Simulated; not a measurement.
**Ba_B in BP (F-43m), charge +1**

Aim: the structure, spin and electronic states of Ba_B in BP (F-43m) with charge +1. The model is a cell of 54 host atoms with 1 B taken out and 1 Ba put in.

Main program and level: unnamed code; plane-wave PAW DFT, r2SCAN; relaxation and single points of a defect supercell at fixed charge in a uniform background.

## 1. The structure

The cell holds 54 atoms: 26 B, 27 P and 1 Ba. Cell: a = 9.623 Å, b = 9.623 Å, c = 9.623 Å, α = 60.0°, β = 60.0°, γ = 60.0°. It derives from BP (space group F-43m). Nearest the centre at fractional (0.667, 0.333, 0.667): Ba47 at 0.00 Å, P22 at 1.96 Å, P40 at 1.96 Å, P24 at 1.96 Å, P28 at 1.96 Å, B41 at 3.21 Å, B35 at 3.21 Å, B29 at 3.21 Å. The cell carries charge +1.

Known beforehand: the electronic dielectric constant, 9.31, and the static one, 9.42, computed on the host (DFPT, PBEsol, on the r2SCAN cell), and a cell off the functional's own equilibrium shifts the ionic part.

The cell's shortest repeat is 9.6 Å.

Spin is on, and the cell's moment is fixed at 2 μB.

## 2. Geometry, r2SCAN

Each atom starts 0.05 Å or so off its site in a random direction: a symmetric start keeps its symmetry, and would miss off-centre moves and Jahn–Teller distortions. Forces are taken on a 2×2×2 shifted mesh. The cell holds 1 electron fewer than the neutral one, with a uniform background that keeps it neutral on the whole. The moment is locked at 2 μB to get this spin state; other moments, where tried, are runs of their own.

qp1_M2.relax/input.yaml reads:

```yaml
crystal:
  lattice:
    - [0.0, 6.80455623, 6.80455623]
    - [6.80455623, 0.0, 6.80455623]
    - [6.80455623, 6.80455623, 0.0]
  atoms:
    - { symbol: B, position: [0.0, 0.0, 0.0] }
    - { symbol: P, position: [0.25, 0.25, 0.25] }
    - { symbol: B, position: [0.0, 0.0, 0.33333333] }
    - { symbol: P, position: [0.25, 0.25, 0.58333333] }
    - { symbol: B, position: [0.0, 0.0, 0.66666667] }
    - { symbol: P, position: [0.25, 0.25, 0.91666667] }
    - { symbol: B, position: [0.0, 0.33333333, 0.0] }
    - { symbol: P, position: [0.25, 0.58333333, 0.25] }
    - { symbol: B, position: [0.0, 0.33333333, 0.33333333] }
    - { symbol: P, position: [0.25, 0.58333333, 0.58333333] }
    - { symbol: B, position: [0.0, 0.33333333, 0.66666667] }
    - { symbol: P, position: [0.25, 0.58333333, 0.91666667] }
    - { symbol: B, position: [0.0, 0.66666667, 0.0] }
    - { symbol: P, position: [0.25, 0.91666667, 0.25] }
    - { symbol: B, position: [0.0, 0.66666667, 0.33333333] }
    - { symbol: P, position: [0.25, 0.91666667, 0.58333333] }
    - { symbol: B, position: [0.0, 0.66666667, 0.66666667] }
    - { symbol: P, position: [0.25, 0.91666667, 0.91666667] }
    - { symbol: B, position: [0.33333333, 0.0, 0.0] }
    - { symbol: P, position: [0.58333333, 0.25, 0.25] }
    - { symbol: B, position: [0.33333333, 0.0, 0.33333333] }
    - { symbol: P, position: [0.58333333, 0.25, 0.58333333] }
    - { symbol: B, position: [0.33333333, 0.0, 0.66666667] }
    - { symbol: P, position: [0.58333333, 0.25, 0.91666667] }
    - { symbol: B, position: [0.33333333, 0.33333333, 0.0] }
    - { symbol: P, position: [0.58333333, 0.58333333, 0.25] }
    - { symbol: B, position: [0.33333333, 0.33333333, 0.33333333] }
    - { symbol: P, position: [0.58333333, 0.58333333, 0.58333333] }
    - { symbol: B, position: [0.33333333, 0.33333333, 0.66666667] }
    - { symbol: P, position: [0.58333333, 0.58333333, 0.91666667] }
    - { symbol: B, position: [0.33333333, 0.66666667, 0.0] }
    - { symbol: P, position: [0.58333333, 0.91666667, 0.25] }
    - { symbol: B, position: [0.33333333, 0.66666667, 0.33333333] }
    - { symbol: P, position: [0.58333333, 0.91666667, 0.58333333] }
    - { symbol: B, position: [0.33333333, 0.66666667, 0.66666667] }
    - { symbol: P, position: [0.58333333, 0.91666667, 0.91666667] }
    - { symbol: B, position: [0.66666667, 0.0, 0.0] }
    - { symbol: P, position: [0.91666667, 0.25, 0.25] }
    - { symbol: B, position: [0.66666667, 0.0, 0.33333333] }
    - { symbol: P, position: [0.91666667, 0.25, 0.58333333] }
    - { symbol: B, position: [0.66666667, 0.0, 0.66666667] }
    - { symbol: P, position: [0.91666667, 0.25, 0.91666667] }
    - { symbol: B, position: [0.66666667, 0.33333333, 0.0] }
    - { symbol: P, position: [0.91666667, 0.58333333, 0.25] }
    - { symbol: B, position: [0.66666667, 0.33333333, 0.33333333] }
    - { symbol: P, position: [0.91666667, 0.58333333, 0.58333333] }
    - { symbol: Ba, position: [0.66666667, 0.33333333, 0.66666667] }
    - { symbol: P, position: [0.91666667, 0.58333333, 0.91666667] }
    - { symbol: B, position: [0.66666667, 0.66666667, 0.0] }
    - { symbol: P, position: [0.91666667, 0.91666667, 0.25] }
    - { symbol: B, position: [0.66666667, 0.66666667, 0.33333333] }
    - { symbol: P, position: [0.91666667, 0.91666667, 0.58333333] }
    - { symbol: B, position: [0.66666667, 0.66666667, 0.66666667] }
    - { symbol: P, position: [0.91666667, 0.91666667, 0.91666667] }
  host:
    repeats: [3, 3, 3]
    atoms:
      - { symbol: B, position: [0.0, 0.0, 0.0] }
      - { symbol: P, position: [0.75, 0.75, 0.75] }
total_charge: 1
basis:
  ecutwfc: 500
  xc_grid: 2
hamiltonian:
  xc: r2scan
  pseudopotentials: { kind: paw, paw: { folder: soft_1 } }
kpoints:
  mp_grid: { grid: [2, 2, 2], shift: [0.5, 0.5, 0.5] }
magnetization:
  spin_polarized: true
  initial_magnetization: 2
  spin_locking: { lock_magnetization: hard }
scf:
  occupations: { method: fixed }
  max_iter: 80
output:
  forces: true
  charged_corrections:
    epsilon: 9.31
    static_epsilon: 9.42
    defect_position: [0.666667, 0.333333, 0.666667]
relax:
  f_tol: 0.02
  max_steps: 80
  random_displacement: { amplitude: 0.05, seed: 4105 }
checkpoint:
  write: "../qp1_M2.relax.run"
  compress: false
  write_wavefunctions: true
  write_every: 100000
```

Command:

```sh
> dft run input.yaml --threads 4 --pin off --max-ram 7536MiB --backend cpu --events-out ev --progress --plain --runs-dir out
```

Numbers of over 12 decimals in the logs are rounded to 6 here.

The program printed:

```text
[... repeated set-up lines and file paths are left out, and long positions are rounded to six places ...]
Warning: This run holds its total moment fixed (magnetization.spin_locking.lock_magnetization: hard) and mixes its density by anderson or broyden (scf.mixing.algorithm, typed or taken by auto). [...]
Engine: dft, x86_64-unknown-linux-gnu
Pseudopotentials: kind: paw
Pseudopotential: B, paw, valence charge 3, recommended cutoff 500 eV (meta_gga), soft_1/B.paw
Pseudopotential: P, paw, valence charge 5, recommended cutoff 500 eV (meta_gga), soft_1/P.paw
Pseudopotential: Ba, paw, valence charge 10, recommended cutoff 500 eV (meta_gga), soft_1/Ba.paw
Functional definition: r2SCAN
  parameter k0 = 0.174
  parameter k1 = 0.065
  parameter a1 = 4.9479
  exchange = r2scan_x(k0 = k0, k1 = k1, a1 = a1)
  correlation = r2scan_c
Crystal: 54 atoms, lattice volume = 630.129 Å³
Basis set: ecut = 500 eV, 16049 PW (Γ), exchange–correlation on 144×144×144 points (8 copies of the dense FFT grid, shifted against one another)
Bands: 166, of which v1, the nominal top of the filled ones, is band 111 counted from 1 (110 counted from 0)
Symmetry: 1 space group operations
k-points: 4 of 8 (time reversal used)
Non-local potential: B, projectors of the file, l = 0: 2, l = 1: 2, l = 2: 1
Non-local potential: P, projectors of the file, l = 0: 2, l = 1: 2, l = 2: 1
Non-local potential: Ba, projectors of the file, l = 0: 3, l = 1: 2, l = 2: 2, l = 3: 2
PAW form: soft (Blöchl's): semilocal exchange-correlation on the pseudo side does not see the compensation charge
PAW frozen core: B, regenerated for the run's functional (the file was generated under x = pbe(κ = 0.804, μ = 0.219515), c = pbe(β = 0.066725))
PAW frozen core: P, regenerated for the run's functional (the file was generated under x = pbe(κ = 0.804, μ = 0.219515), c = pbe(β = 0.066725))
PAW frozen core: Ba, regenerated for the run's functional (the file was generated under x = pbe(κ = 0.804, μ = 0.219515), c = pbe(β = 0.066725))
PAW one-centre angular grid: B, 302 points (default); XC on 223 of its mesh's 2233 points in the sphere
PAW one-centre angular grid: P, 302 points (default); XC on 160 Gauss nodes
PAW one-centre angular grid: Ba, 302 points (default); XC on 160 Gauss nodes
Initial density: superposition of atomic densities (chi_scale 0.1, normalization cell, long waves kept (reshape's long-wave potential 0.09 eV rms))
Starting moments: Σ|m| = 2 μB on 54 of 54 sites
Initial wavefunctions: pseudopotential atomic-orbital guess
Functional: x = r2scan, c = r2scan; τ floored in thin density (d = 2e-4 eV/Å³)
SCF iter   1: F=—  HF=-30561.112522 eV  |F-HF|=—  |Δ(HF+E_count)|=         —  Δρ=4.87e-2 (↑4.87e-2 ↓4.65e-2)  dr2=1.73e2  dr2_τ=1.62e0  dr2_m=2.07e-2  M=2.000 μB ∫|m|=2.000 μB  β_m=1.20  ethr=3.10e-3  ⟨swp⟩=6.0  Hψ=5814  notcnv=0  defer=416
preconditioner: auto → Resta (q_TF=auto, 2.293 Å⁻¹)  ε∞=4.8  [insulator: Δε(μ)=0.042 eV  Ē_g=11.075 eV  n_scr=136 (ndim 8)  ℏωp=21.6 eV  f_vac=0.000  ε∞_Penn≈4.8]
spin=Collinear: Resta preconditioning applied to the charge; magnetization (m = ρ↑ − ρ↓) channel mixes plain (no charge-response kernel on spin).
SCF iter   2: F=—  HF=-30541.469013 eV  |F-HF|=—  |Δ(HF+E_count)|=    1.96e1  Δρ=3.05e-2 (↑3.03e-2 ↓3.05e-2)  dr2=2.62e1  dr2_τ=2.07e-1  dr2_m=4.07e-2  M=2.000 μB ∫|m|=2.069 μB  β_m=1.20  ethr=3.10e-3  ⟨swp⟩=4.9  Hψ=3015  notcnv=0  defer=424  κ⁻¹=1.0e0(r=1)
SCF iter   3: F=—  HF=-30539.452270 eV  |F-HF|=—  |Δ(HF+E_count)|=    2.02e0  Δρ=1.98e-2 (↑1.96e-2 ↓1.98e-2)  dr2=9.90e0  dr2_τ=2.87e-2  dr2_m=3.40e-3  M=2.000 μB ∫|m|=2.071 μB  β_m=1.20  ethr=3.10e-3  ⟨swp⟩=4.0  Hψ=2522  notcnv=0  defer=424  κ⁻¹=3.0e-2(r=2)
SCF iter   4: F=—  HF=-30538.215299 eV  |F-HF|=—  |Δ(HF+E_count)|=    1.24e0  Δρ=6.26e-3 (↑6.26e-3 ↓6.19e-3)  dr2=1.01e0  dr2_τ=3.85e-3  dr2_m=3.13e-3  M=2.000 μB ∫|m|=2.117 μB  β_m=1.20  ethr=3.10e-3  ⟨swp⟩=3.6  Hψ=1900  notcnv=0  defer=424  κ⁻¹=2.9e-3(r=3)
SCF iter   5: F=—  HF=-30538.211032 eV  |F-HF|=—  |Δ(HF+E_count)|=   4.27e-3  Δρ=2.97e-3 (↑2.97e-3 ↓2.96e-3)  dr2=2.52e-1  dr2_τ=6.29e-4  dr2_m=3.76e-4  M=2.000 μB ∫|m|=2.062 μB  β_m=1.20  ethr=4.57e-4  ⟨swp⟩=2.1  Hψ=1372  notcnv=0  defer=424  κ⁻¹=7.9e-4(r=4)
SCF iter   6: F=—  HF=-30538.213250 eV  |F-HF|=—  |Δ(HF+E_count)|=   2.22e-3  Δρ=9.57e-4 (↑9.50e-4 ↓9.57e-4)  dr2=2.95e-2  dr2_τ=3.36e-4  dr2_m=2.55e-4  M=2.000 μB ∫|m|=2.046 μB  β_m=1.20  ethr=1.14e-4  ⟨swp⟩=4.1  Hψ=2320  notcnv=0  defer=424  κ⁻¹=9.5e-5(r=5)
SCF iter   7: F=—  HF=-30538.215207 eV  |F-HF|=—  |Δ(HF+E_count)|=   1.96e-3  Δρ=5.44e-4 (↑5.44e-4 ↓5.26e-4)  dr2=4.60e-3  dr2_τ=9.44e-5  dr2_m=3.89e-5  M=2.000 μB ∫|m|=2.052 μB  β_m=1.20  ethr=1.33e-5  ⟨swp⟩=3.5  Hψ=1855  notcnv=0  defer=424  κ⁻¹=2.3e-5(r=6)
SCF iter   8: F=—  HF=-30538.216776 eV  |F-HF|=—  |Δ(HF+E_count)|=   1.57e-3  Δρ=3.07e-4 (↑3.03e-4 ↓3.07e-4)  dr2=1.22e-3  dr2_τ=3.05e-5  dr2_m=6.47e-6  M=2.000 μB ∫|m|=2.052 μB  β_m=1.20  ethr=2.07e-6  ⟨swp⟩=2.0  Hψ=2228  notcnv=0  defer=424  κ⁻¹=4.1e-6(r=7)
SCF iter   9: F=—  HF=-30538.217454 eV  |F-HF|=—  |Δ(HF+E_count)|=   6.79e-4  Δρ=8.86e-5 (↑8.86e-5 ↓8.86e-5)  dr2=1.07e-4  dr2_τ=1.68e-6  dr2_m=2.91e-6  M=2.000 μB ∫|m|=2.051 μB  β_m=1.20  ethr=5.49e-7  ⟨swp⟩=2.0  Hψ=1820  notcnv=0  defer=424  κ⁻¹=6.6e-7(r=8)
SCF iter  10: F=—  HF=-30538.217523 eV  |F-HF|=—  |Δ(HF+E_count)|=   6.84e-5  Δρ=3.15e-5 (↑3.15e-5 ↓3.01e-5)  dr2=2.00e-5  dr2_τ=1.73e-7  dr2_m=4.51e-7  M=2.000 μB ∫|m|=2.051 μB  β_m=1.20  ethr=4.84e-8  ⟨swp⟩=2.5  Hψ=1830  notcnv=0  defer=424  κ⁻¹=1.3e-6(r=8)
SCF iter  11: F=—  HF=-30538.217525 eV  |F-HF|=—  |Δ(HF+E_count)|=   2.69e-6  Δρ=1.34e-5 (↑1.31e-5 ↓1.34e-5)  dr2=3.34e-6  dr2_τ=6.08e-8  dr2_m=9.78e-8  M=2.000 μB ∫|m|=2.051 μB  β_m=1.20  ethr=4.50e-9  ⟨swp⟩=5.0  Hψ=3927  notcnv=0  κ⁻¹=4.1e-7(r=8)
SCF iter  12: F=-30538.217525 eV  HF=-30538.217525 eV  |F-HF|=1.05e-7  |Δ(HF+E_count)|=   1.07e-7  Δρ=5.22e-6 (↑5.22e-6 ↓4.92e-6)  dr2=4.43e-7  dr2_τ=1.91e-8  dr2_m=1.97e-8  M=2.000 μB ∫|m|=2.051 μB  ethr=1.50e-9  ⟨swp⟩=4.0  Hψ=3207  notcnv=0
SCF 1 converged in 12 iterations: F = -30538.217525 eV  dr2 = 4.43e-7
  greatest PAW one-centre occupation: 0.951 electrons in one spin orbital (limit 2), on the Ba atom at site 46 (counted from 0), in its partial waves of l = 0
relax step   1: F+E_penalty+E_count = -30538.21752510 eV  Δ(F+E_penalty+E_count) = +0.000e0 eV  max|allowed force component| = 1.131e1 eV/Å  Δτ_max = 0.0000 Å  (12 SCF iters, dr2 threshold 1.00e-5 eV, accepted)
[... the SCF cycles and remarks between the steps are left out from here to the last step ...]
[...]
SCF iter   6: F=—  HF=-30559.736173 eV  |F-HF|=—  |Δ(HF+E_count)|=   2.01e-4  Δρ=2.36e-5 (↑2.33e-5 ↓2.36e-5)  dr2=1.51e-5  dr2_τ=1.19e-7  dr2_m=2.89e-7  M=2.000 μB ∫|m|=2.099 μB  β_m=1.20  ethr=1.73e-8  ⟨swp⟩=2.9  Hψ=1844  notcnv=0  defer=424  κ⁻¹=4.3e-4(r=5)
SCF iter   7: F=—  HF=-30559.736175 eV  |F-HF|=—  |Δ(HF+E_count)|=   2.47e-6  Δρ=1.27e-5 (↑1.17e-5 ↓1.27e-5)  dr2=2.89e-6  dr2_τ=3.62e-8  dr2_m=1.33e-7  M=2.000 μB ∫|m|=2.099 μB  β_m=1.20  ethr=6.82e-9  ⟨swp⟩=3.0  Hψ=1894  notcnv=0  defer=424  κ⁻¹=1.3e-4(r=6)
SCF iter   8: F=—  HF=-30559.736177 eV  |F-HF|=—  |Δ(HF+E_count)|=   1.66e-6  Δρ=5.58e-6 (↑5.58e-6 ↓5.45e-6)  dr2=4.80e-7  dr2_τ=5.52e-9  dr2_m=1.51e-8  M=2.000 μB ∫|m|=2.099 μB  β_m=1.20  ethr=1.30e-9  ⟨swp⟩=2.5  Hψ=1836  notcnv=0  defer=424  κ⁻¹=1.6e-5(r=7)
SCF iter   9: F=—  HF=-30559.736177 eV  |F-HF|=—  |Δ(HF+E_count)|=   2.51e-7  Δρ=3.12e-6 (↑3.04e-6 ↓3.12e-6)  dr2=1.42e-7  dr2_τ=1.86e-9  dr2_m=1.36e-9  M=2.000 μB ∫|m|=2.099 μB  β_m=1.20  ethr=4.50e-11  ⟨swp⟩=5.1  Hψ=4095  notcnv=0  κ⁻¹=4.1e-6(r=8)
SCF iter  10: F=—  HF=-30559.736177 eV  |F-HF|=—  |Δ(HF+E_count)|=   9.96e-8  Δρ=9.81e-7 (↑9.81e-7 ↓9.34e-7)  dr2=1.29e-8  dr2_τ=1.94e-10  dr2_m=5.97e-10  M=2.000 μB ∫|m|=2.099 μB  β_m=1.20  ethr=4.50e-11  ⟨swp⟩=5.0  Hψ=3545  notcnv=0  κ⁻¹=1.5e-6(r=8)
SCF iter  11: F=-30559.736177 eV  HF=-30559.736177 eV  |F-HF|=1.01e-9  |Δ(HF+E_count)|=   8.80e-9  Δρ=4.82e-7 (↑4.82e-7 ↓4.59e-7)  dr2=4.03e-9  dr2_τ=3.38e-11  dr2_m=6.32e-11  M=2.000 μB ∫|m|=2.099 μB  ethr=5.81e-12  ⟨swp⟩=3.6  Hψ=3127  notcnv=0
SCF 9 converged in 11 iterations: F = -30559.736177 eV  dr2 = 4.03e-9
relax step   9: F+E_penalty+E_count = -30559.73617749 eV  Δ(F+E_penalty+E_count) = -1.595e-3 eV  max|allowed force component| = 1.928e-2 eV/Å  Δτ_max = 0.0405 Å  (11 SCF iters, accepted)
NSCF: frozen V_eff on 4 k-points
the band table was solved once a step of the walk had ended and its energy, with any forces and stress, was formed, with the checks that follow a solve (7989 applications of the Hamiltonian). They found nothing against the state; [...]
iter 1 solved again at ethr=1.82e-12 eV; its pass at ethr=3.10e-3 eV (dr2=4.03e-9 eV) is discarded
SCF iter   1: F=—  HF=-30559.736177 eV  |F-HF|=—  |Δ(HF+E_count)|=         —  Δρ=4.82e-7 (↑4.82e-7 ↓4.59e-7)  dr2=4.03e-9  dr2_τ=3.38e-11  dr2_m=6.27e-11  M=2.000 μB ∫|m|=2.099 μB  β_m=1.20  ethr=1.82e-12  ⟨swp⟩=2.4  Hψ=4576  notcnv=0
SCF iter   2: F=-30559.736177 eV  HF=-30559.736177 eV  |F-HF|=8.08e-10  |Δ(HF+E_count)|=  9.39e-10  Δρ=3.46e-7 (↑3.46e-7 ↓3.44e-7)  dr2=2.09e-9  dr2_τ=1.62e-11  dr2_m=4.95e-12  M=2.000 μB ∫|m|=2.099 μB  ethr=1.82e-12  ⟨swp⟩=2.1  Hψ=2249  notcnv=0
SCF 10 converged in 2 iterations: F = -30559.736177 eV  dr2 = 2.09e-9
NSCF: frozen V_eff on 4 k-points
the band table was solved once a step of the walk had ended and its energy, with any forces and stress, was formed, with the checks that follow a solve (4946 applications of the Hamiltonian). They found nothing against the state; [...]
SCF converged after 2 iterations
Stability not checked: this state was not tested for a lower state beside it, because the mixer in use, unlike msr1, does not test its closes by its own steps (another_mixer; see scf.mixing.algorithm and scf.lower_state_search)
Magnetization: 2.0000 μB (112.0000 up, 110.0000 down)
Absolute magnetization: 2.1023 μB (∫|ρ↑−ρ↓|, with the PAW one-centre terms)
Spin contamination: 0.0133 ħ² per cell (⟨S²⟩ above its minimum at these occupations)
Per-site moments (μB) at R_I (Å): [(0.000851245, 0.807797), (0.019138, 0.802557), (0.000871971, 0.807698), [... 51 left out ...]
Free energy (F): -30559.736177 eV
Harris-Foulkes:  -30559.736177 eV  (|F-HF|=8.08e-10)
Internal energy: -30559.736177 eV  (E = F + TS)
E sigma→0 (E₀):  -30559.736177 eV
Fermi energy:    10.383980 (↑ 10.383980, ↓ 10.125923) eV
--- Per-component energies (eV) ---
  E_band       = 580.881917
  E_kinetic    = 3396.220968
  E_local      = -1751.692465  (includes V_loc(G=0)·N_el)
  E_nonlocal   = 1136.894240
  E_hartree    = 512.518754
  E_xc         = -2896.203829
  E_vxc        = -3047.022543  (∫ρ·V_xc dr)
  E_paw        = -22578.774366  (= ΣΔE_a)
  E_vpaw       = -317.627477  (= ΣTr[D̂ρ^β])
  E_aug_tail   = 0.000006  (compensation charges beyond the density's cutoff)
  E_vtau       = 139.071669  (kinetic-family band-sum trace: ∫τ·v_τ [+ j·A + Jᵃ·Aᵃ] dr)
  E_ewald      = -8375.837666
  E_core_change = -2.861819  (= ΣΔE_core)
  E_smearing   = -0.000000  (= −TS)
  E_closure    = -0.000000  (closes the sum)
  E_deformation_potential = 17.145115  (in the stress; not in F)
  Σ components = -30559.736177   (vs F -30559.736177, Δ=0.00e0)
--- Forces (eV/Å), atoms counted from 1 ---
  atom   1  B      0.00072512    -0.00029920     0.00135350
  atom   2  P     -0.00238052    -0.00185711     0.00823656
  [... 19 atoms left out ...]
  atom  22  P      0.00380939    -0.00201711    -0.00626610
  [... 1 atom left out ...]
  atom  24  P      0.01110203     0.00798613    -0.01928029
  atom  25  B     -0.00265875     0.00220915     0.00497579
  [... 2 atoms left out ...]
  atom  28  P      0.00690937    -0.01300106     0.00057059
  atom  29  B     -0.00763723     0.00731306     0.01126995
  [... 5 atoms left out ...]
  atom  35  B     -0.00424921     0.00283429    -0.00313772
  [... 4 atoms left out ...]
  atom  40  P     -0.01347337     0.00788682     0.00424391
  atom  41  B      0.00318350    -0.00793291     0.00595887
  [... 3 atoms left out ...]
  atom  45  B      0.00104947     0.00434714    -0.00859690
  [... 1 atom left out ...]
  atom  47  Ba    -0.00909083     0.01068538     0.00989001
  [... 7 atoms left out ...]
  max |Σ_I F_I| component: 9.02e-4 eV/Å
--- Charged-cell corrections in eV (Makov–Payne, q = +1.000 e, ε = 9.420) ---
  F (periodic)     = -30559.736177  (uncorrected; the corrections below are reported, never added to it)
  E_corr1          = +0.257494  (monopole, q²α_M/2εL)
  F Makov-Payne    = -30559.478683  (F + E_corr1; no measured alignment; for a localised charge, not one spread in a band: unchecked)
  no potential alignment in this run, which stands beside a crystal: run the host's input off dft write-host-input, and read the two finished runs by dft place-levels (neither reads a slab, a wire or a sheet, whose cell leaves a vacuum)
--- Band table (eV; the first three rows and the last of 8) ---
  k-point 0 ↑: bands = ["-17.9608", "-6.6195", "-5.7464", "-5.4559", [... 158 left out ...] "16.4349", "16.7202", "16.7647", "17.0048"]
  k-point 1 ↑: bands = ["-17.9608", "-6.4183", "-5.9624", "-5.6561", [... 158 left out ...] "16.0802", "16.1810", "16.2511", "16.2945"]
  [... further k-points left out ...]
--- Relaxed structure (9 steps of the walk, 8 accepted, 0 SCFs on fresh bases) ---
  F+E_penalty+E_count = -30559.73617749 eV   max|allowed force component| = 1.928e-2 eV/Å
  atoms:
    - { symbol: B, position: [0.000385, -0.000769, 0.000953] }
    - { symbol: P, position: [0.248405, 0.250543, 0.250321] }
    [... 19 atoms left out ...]
    - { symbol: P, position: [0.549360, 0.213468, 0.547931] }
    [... 1 atom left out ...]
    - { symbol: P, position: [0.554012, 0.217961, 1.010647] }
    - { symbol: B, position: [0.327867, 0.334603, 0.002501] }
    [... 2 atoms left out ...]
    - { symbol: P, position: [0.553697, 0.677078, 0.552151] }
    - { symbol: B, position: [0.326986, 0.334732, 0.669160] }
    [... 5 atoms left out ...]
    - { symbol: B, position: [0.327844, 0.668114, 0.669021] }
    [... 4 atoms left out ...]
    - { symbol: P, position: [0.994148, 0.223962, 0.558471] }
    - { symbol: B, position: [0.669687, -0.007419, 0.669971] }
    [... 3 atoms left out ...]
    - { symbol: B, position: [0.669648, 0.335544, 0.327017] }
    [... 1 atom left out ...]
    - { symbol: Ba, position: [0.648625, 0.335152, 0.668622] }
    [... 7 atoms left out ...]
```

It took 4.1 min on 4 threads of Intel Xeon 6975P-C (Granite Rapids), shared host; peak memory 3.7 GiB; 16 min of CPU time.

Step by step:

```
step  energy less that of the first step (eV)  largest force component (eV/Å)
   1                                   0.0000                         11.3058
   2                                 -11.6188                          6.8782
   3                                 -18.0404                          3.3503
   4                                 -20.8014                          1.4428
   5                                 -21.4980                          0.2509
   6                                 -21.5157                          0.0753
   7                                 -21.5171                          0.0534
   8                                 -21.5125                          0.1358
   9                                 -21.5187                          0.0193
```

Relaxation step 8 was tried and not accepted.

The atoms that moved most (Å, from the sites as typed, ahead of the random displacement, the mean shift of all atoms taken out):

```
atom      dx      dy      dz  length
 P22  -0.490  -0.472  -0.473   0.829
 P28   0.425  -0.414   0.443   0.741
 P24   0.421   0.440  -0.411   0.734
 P40  -0.347   0.358   0.357   0.613
Ba47   0.025  -0.110  -0.104   0.153
 B53   0.021   0.046   0.026   0.057
 B43   0.020   0.026   0.046   0.056
 B41  -0.029   0.043  -0.023   0.056
```

The largest force component ends at 0.0193 eV/Å, within the tolerance of 0.02 eV/Å. The energy fell by 21.52 eV, counted from the randomly displaced start.

Neighbours of Ba47 at the end:

```
atom  distance (Å)
 P22         2.687
 P28         2.692
 P24         2.693
 P40         2.716
 B29         3.095
 B35         3.147
 B25         3.152
 B45         3.189
 B41         3.194
 B51         3.242
```

(Part 1 of 2 ends here.)

[Logs are printed without paths, hosts, clocks, repeated set-up lines and the standing remarks that a program may print on its own settings, such as how far it seeks lower states.]

[Hosts, paths, dates, database ids (printed as entryN), source tags and the programs' standing remarks are cut or masked in the printed files.]

[A defect's name tells the site on which it was built; relaxed atoms can leave that site.]

[For some hosts the program warned that the k-mesh of the response run may be too coarse for force constants and the static dielectric constant; such warnings are not shown here.]
